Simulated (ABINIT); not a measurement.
# Excitons of AlN (F-43m) on ever denser meshes, part 3 of 3

How far does the k mesh set the exciton binding of AlN (F-43m)?

ABINIT 10.8.3; PBE and many-body steps on it, plane waves. Known limits of the many-body steps: not at the basis limit; bindings not settled in the k mesh.

So far. Step 9 (Dielectric constant by perturbation theory): The field response gives a mean ε∞ of 4.54, which the model screening below takes as its input. Step 11 (Empty states on the mesh, 10×10×10 mesh, 18 bands): On this mesh the gap is 3.364 eV.

### 13. Empty states on the mesh, 12×12×12 mesh, 18 bands

This step: DFT, PBE, plane waves, norm-conserving pseudopotentials.

File run.abi:

```
acell 3*1.0 Angstrom
rprim 
  -0.000000000000 2.183993559600 2.183993559600
  2.183993559600 -0.000000000000 2.183993559600
  2.183993559600 2.183993559600 -0.000000000000
ntypat 2
znucl 13 7
natom 2
typat 1 2
xred 
  0.000000000000 0.000000000000 0.000000000000
  0.750000000000 0.750000000000 0.750000000000
pp_dirpath "pseudos"
pseudos "Al.upf, N.upf"
ecut 36
ngkpt 12 12 12
nshiftk 1
shiftk 0.11 0.21 0.31
kptopt 3
chksymbreak 0
iscf -2
irdden 1
istwfk *1
nband 18
nbdbuf 4
tolwfr 1e-09
nstep 60
prtvol 0
indata_prefix "in"
outdata_prefix "out"
tmpdata_prefix "tmp"
```

Launch:

```console
OMP_NUM_THREADS=1 mpirun -n 4 abinit run.abi > log
```

Numbers of over 12 decimals in the logs are rounded to 6 here.

The program printed:

```text
.Version 10.8.3 of ABINIT. v10.8.2 released Aug 2026.

 Symmetries : space group F-4 3 m (#216); Bravais cF (face-center cubic)
[... echo of the input left out ...]
== DATASET  1 ==================================================================
-   mpi_nproc: 4, omp_nthreads: 1 (-1 if OMP is not activated)

--- !DatasetInfo
iteration_state: {dtset: 1, }
dimensions: {natom: 2, nkpt: 1728, mband: 18, nsppol: 1, nspinor: 1, nspden: 1, mpw: 1466, }
cutoff_energies: {ecut:  36.0, pawecutdg:  -1.0, }
[...]
-0.36019    0.18804    0.18928    0.18949    0.34508    0.65135    0.65254    0.65261
   0.83273    0.84031    0.89166    0.89200    0.89948    0.96992    1.14890    1.45797
   1.45810    1.45880
 prteigrs : prtvol=0 or 1, do not print more k-points.

== END DATASET(S) ==============================================================
================================================================================

 -outvars: echo values of variables after computation  --------
            nband          18
             nkpt        1728
          spgroup         216
 [... the other variables as echoed above ...]

 Calculation completed.
```

Wall time 1.8 min (4 MPI ranks of Arm Neoverse V1, shared host); peak memory 0.94 GiB.

This step gave:

```
gap                                                           : 3.352 eV
k of the valence top                                          : 0.0092, 0.0175, 0.0258
k of the conduction bottom                                    : 0.0092, -0.4825, -0.4742
least direct gap                                              : 4.234 eV
k points computed                                             : 1728
lowest point of the top converged band, above the valence top : 21.24 eV
```

On this mesh the gap is 3.352 eV.

### 14. Denser, shifted k mesh (12×12×12)

This step: Bethe-Salpeter equation on PBE with a scissors shift, plane waves, norm-conserving pseudopotentials.

Edit run.abi of step 13 so:

```diff
@@ -20,10 +20,23 @@
 chksymbreak 0
-iscf -2
+istwfk *1
+occopt 1
+irdwfk 1
+optdriver 99
+bs_calctype 1
+mbpt_sciss 1.219 eV
+bs_loband 2
+nband 6
+bs_exchange_term 1
+bs_coulomb_term 21
+bs_coupling 0
+bs_algorithm 2
+bs_freq_mesh 0 11 0.1 eV
+zcut 0.15 eV
+ecuteps 3
+ecutwfn 18
+inclvkb 2
+mdf_epsinf 4.54
 irdden 1
-istwfk *1
-nband 18
-nbdbuf 4
-tolwfr 1e-09
-nstep 60
-prtvol 0
+bs_haydock_niter 300
+bs_haydock_tol -0.02 0
 indata_prefix "in"
```

The program printed:

```text
.Version 10.8.3 of ABINIT. v10.8.2 released Aug 2026.

 Symmetries : space group F-4 3 m (#216); Bravais cF (face-center cubic)
[... echo of the input left out ...]
== DATASET  1 ==================================================================
-   mpi_nproc: 4, omp_nthreads: 1 (-1 if OMP is not activated)

--- !DatasetInfo
iteration_state: {dtset: 1, }
dimensions: {natom: 2, nkpt: 1728, mband: 6, nsppol: 1, nspinor: 1, nspden: 1, mpw: 533, }
cutoff_energies: {ecut:  18.0, pawecutdg:  -1.0, }
[...]
0.1000   3.9760   0.0016   3.5748   0.0010   4.1083   0.0018
   0.2000   3.9776   0.0032   3.5758   0.0020   4.1101   0.0035
[...]
0.8000   4.0096   0.0130   3.5955   0.0080   4.1459   0.0146
   0.9000   4.0188   0.0147   3.6011   0.0090   4.1563   0.0165

== END DATASET(S) ==============================================================
================================================================================

 -outvars: echo values of variables after computation  --------
           etotal      0.0000000000E+00
            nband           6
             nkpt        1728
          spgroup         216
 [... the other variables as echoed above ...]

 Calculation completed.
```

The job ended after 9.8 min (4 MPI ranks; peak memory 3.7 GiB).

Numbers from this step:

| Property | Result |
| --- | --- |
| direct gap of the transition levels | 5.453 eV |
| transitions in the window | 10368 |
| Coulomb term of one mesh cell | 0.2727 eV |

### 15. Screening cutoff above the file's

Edit run.abi of step 14 so:

```diff
@@ -15,6 +15,6 @@
 ecut 36
-ngkpt 12 12 12
+ngkpt 8 8 8
 nshiftk 1
-shiftk 0.11 0.21 0.31
-kptopt 3
+shiftk 0 0 0
+kptopt 1
 chksymbreak 0
@@ -29,14 +29,11 @@
 bs_exchange_term 1
-bs_coulomb_term 21
+bs_coulomb_term 11
 bs_coupling 0
-bs_algorithm 2
-bs_freq_mesh 0 11 0.1 eV
+bs_algorithm 1
+bs_freq_mesh 0 8 0.05 eV
 zcut 0.15 eV
-ecuteps 3
+ecuteps 26.4
 ecutwfn 18
 inclvkb 2
-mdf_epsinf 4.54
-irdden 1
-bs_haydock_niter 300
-bs_haydock_tol -0.02 0
+irdscr 1
 indata_prefix "in"
```

The program printed:

```text
.Version 10.8.3 of ABINIT. v10.8.2 released Aug 2026.

 Symmetries : space group F-4 3 m (#216); Bravais cF (face-center cubic)
[... echo of the input left out ...]
== DATASET  1 ==================================================================
-   mpi_nproc: 4, omp_nthreads: 1 (-1 if OMP is not activated)

--- !DatasetInfo
iteration_state: {dtset: 1, }
dimensions: {natom: 2, nkpt: 29, mband: 6, nsppol: 1, nspinor: 1, nspden: 1, mpw: 531, }
cutoff_energies: {ecut:  18.0, pawecutdg:  -1.0, }
electrons: {nelect:   8.00000000E+00, charge:   0.00000000E+00, occopt:   1.00000000E+00, tsmear:   1.00000000E-02, }

 Exciton: Calculation of dielectric properties by solving the Bethe-Salpeter equation
 in frequency domain and reciprocal space on a transitions basis set.
 Based on a program developed by L. Reining, V. Olevano, F. Sottile,
 S. Albrecht, and G. Onida. Incorporated in ABINIT by M. Giantomassi.

.Using double precision arithmetic ; gwpc =  8

[... cell and pseudopotentials left out ...]
--------------------------------------------------------------------------------

 ==== K-mesh for the wavefunctions ====
 Number of points in the irreducible wedge :    29
[... list of points left out ...]
 Together with 24 symmetry operations and time-reversal symmetry
 yields   512 points in the full Brillouin Zone.

 ==== Q-mesh for the screening function ====
 Number of points in the irreducible wedge :    29
[... list of points left out ...]
 Together with 24 symmetry operations and time-reversal symmetry
 yields   512 points in the full Brillouin Zone.

 vcoul_init : cutoff-mode = AUXILIARY_FUNCTION
 q-points for optical limit:   1
     1)      0.000010    0.000020    0.000030
 setmesh: FFT mesh size selected  =    20x   20x   20
[...]
q = (  0.656856  0.656856  0.000000) [r.l.u.]
 Number of electrons calculated from density =    7.9955; Expected =    8.0000
 average of density, n =  0.056867
 r_s =    1.6132
 omega_plasma =   23.0032 [eV]

. Writing resonant excitonic Hamiltonian on file out_BSR; file size=   0.07 [Gb].
 Direct diagonalization of the resonant excitonic Hamiltonian, Matrix size= 3072
. Using LAPACK sequential version.
 Excitonic eigenvalues in eV up to n=   32
   4.95897   4.95938   4.95972   5.85361   5.85611   5.85622   5.86130   5.87678
   5.87697   5.88170   5.88268   5.88350   5.96758   5.96788   5.96814   5.97428
   5.97430   6.01711   6.01738   6.01766   6.02134   6.02153   6.02189   6.02262
   6.02271   6.41974   6.42786   6.43197   6.43733   6.44177   6.44710   6.47285

 First excitonic eigenvalue=    4.96 [eV]
 Last  excitonic eigenvalue=   16.54 [eV]

 GW  direct gap       5.41  0.00 [eV]
 EXC direct gap       4.96  0.00 [eV]
 EXC binding energy   0.45  0.00 [eV]

 Excitonic eigenvalues up to the GW energy gap [eV]
  1 (  4.96  0.00)
  2 (  4.96  0.00)
  3 (  4.96  0.00)

 Macroscopic dielectric function:
 omega [eV] <KS_RPA_nlf>  <GW_RPA_nlf>  <BSE>
   0.0000   3.9830   0.0000   3.5795   0.0000   3.9531   0.0000
   0.0500   3.9832   0.0008   3.5796   0.0005   3.9532   0.0008
   0.1000   3.9836   0.0016   3.5798   0.0010   3.9536   0.0015
[...]
0.4000   3.9916   0.0065   3.5848   0.0040   3.9613   0.0062
   0.4500   3.9939   0.0073   3.5862   0.0045   3.9635   0.0070

 Writing KS-RPA macroscopic dielectric function without local fields to file: out_RPA_NLF_MDF
 Writing GW-RPA macroscopic dielectric function without local fields to file: out_GW_NLF_MDF
 Writing EXC Macroscopic dielectric function to file: out_EXC_MDF

== END DATASET(S) ==============================================================
================================================================================

 -outvars: echo values of variables after computation  --------
           etotal      0.0000000000E+00
            nband           6
             nkpt          29
          spgroup         216
 [... the other variables as echoed above ...]

 Calculation completed.
```

Elapsed: 3.4 min, on 4 MPI ranks; peak memory 0.54 GiB; 14 min of CPU time.

The run ended normally, though the input holds a fault or crude settings.

The fault put into this input: screening cutoff above the file's.

### 16. The runs together

Times are wall times on 4 MPI ranks of Arm Neoverse V1, shared host, good to a factor of about two.

| run | mesh | transitions | broadening (eV) | direct gap (eV) | lowest state (eV) | binding (eV) | mesh cell's term (eV) | tallest peak (eV) | height | time |
| --- | --- | --- | --- | --- | --- | --- | --- | --- | --- | --- |
| excitons | 8×8×8 | 3072 | 0.15 | 5.411 | 4.957 | 0.454 | 0.435 | 7.30 | 10.6 | 2.5 min |
| triplet (no exchange term) | 8×8×8 | 3072 | 0.15 | 5.411 | 4.944 | 0.468 | 0.435 | - | - | 2.6 min |
| beyond Tamm-Dancoff | 8×8×8 | 3072 | 0.15 | 5.411 | 4.960 | 0.451 | 0.435 | 7.30 | 10.4 | 19 min |
| RPA with local fields (no direct term) | 8×8×8 | 3072 | 0.15 | 5.411 | - | - | - | 8.20 | 8.78 | 4.7 s |
| model screening | 8×8×8 | 3072 | 0.15 | 5.411 | - | - | 0.409 | 7.40 | 10.2 | 50 s |
| denser, shifted k mesh (10×10×10) | 10×10×10 | 6000 | 0.15 | 5.471 | - | - | 0.327 | 6.30 | 8.96 | 3.4 min |
| denser, shifted k mesh (12×12×12) | 12×12×12 | 10368 | 0.15 | 5.453 | - | - | 0.273 | 6.20 | 9.24 | 9.8 min |

### 17. Results

* excitons: lowest state 4.957 eV (not settled in the k mesh)
* triplet (no exchange term): lowest state 4.944 eV (not settled in the k mesh)
* beyond Tamm-Dancoff: lowest state 4.960 eV (not settled in the k mesh)
* RPA with local fields (no direct term): tallest peak 8.2 eV
* model screening: tallest peak 7.4 eV
* denser, shifted k mesh (10×10×10): tallest peak 6.3 eV
* denser, shifted k mesh (12×12×12): tallest peak 6.2 eV

In words: On the 8×8×8 mesh the lowest exciton lies at 4.957 eV, 0.454 eV below the direct gap; one cell of the mesh carries a screened Coulomb term of 0.43 eV, so this binding is not shown settled. The rigid shift leaves the direct gap −0.18 eV from the G0W0 value, so all exciton energies with it are off by about as much; bindings are little touched. Triplet (no exchange term), against «excitons (8×8×8)»: the lowest state moves by −0.014 eV (keys changed: bs_exchange_term and bs_freq_mesh). Triplets are dark. Beyond Tamm-Dancoff, against «excitons (8×8×8)»: the lowest state stays within 0.01 eV (keys changed: bs_coupling and bs_freq_mesh). RPA with local fields (no direct term), against «excitons (8×8×8)»: the tallest peak goes from 7.30 eV to 8.20 eV (keys changed: bs_coulomb_term, bs_algorithm, bs_haydock_niter and bs_haydock_tol). Model screening, against «excitons (8×8×8)»: the tallest peak goes from 7.30 eV to 7.40 eV (keys changed: bs_coulomb_term, bs_algorithm, irdscr, mdf_epsinf, irdden, bs_haydock_niter and bs_haydock_tol). Denser, shifted k mesh (10×10×10), against «model screening (8×8×8)»: the tallest peak goes from 7.40 eV to 6.30 eV (keys changed: ngkpt, shiftk, kptopt and ecuteps). Denser, shifted k mesh (12×12×12), against «denser, shifted k mesh (10×10×10)»: the tallest peak goes from 6.30 eV to 6.20 eV (keys changed: ngkpt). For «beyond Tamm-Dancoff» the program prints the energy to 0.01 eV alone, so further digits and smaller shifts mean nothing. A rigid shift treats all transitions alike. In the G0W0 table the openings from the upper filled bands to the empty bands at the same k run from +1.40 to +1.74 eV (median +1.48), where the shift is +1.22 eV, so peaks stand off by such differences. Lines within a few meV of each other can be one level split by numerical noise, or distinct levels. Screening is static and electronic alone, and only transitions inside the band window count.

[Paths, hosts, dates, memory and timing lines, banners, echoed tables and standing remarks are left out of the program output.]

[Logs are printed without paths, hosts, clocks, repeated set-up lines and the standing remarks that a program may print on its own settings, such as how far it seeks lower states.]

[Runs of the session that timed out or met a known fault of the program may be left out.]

[Hosts, paths, dates, database ids (printed as entryN), source tags and the programs' standing remarks are cut or masked in the printed files.]

[G0W0 gaps are taken among the corrected bands and points alone; a level outside them can change the order at an edge.]

[Where the unnamed code stands beside ABINIT at settings called matched, ABINIT's density can come from a denser mesh and the files from another edition; pairs whose starting gaps differed by over 0.03 eV were left out, so agreement reads better than it is.]
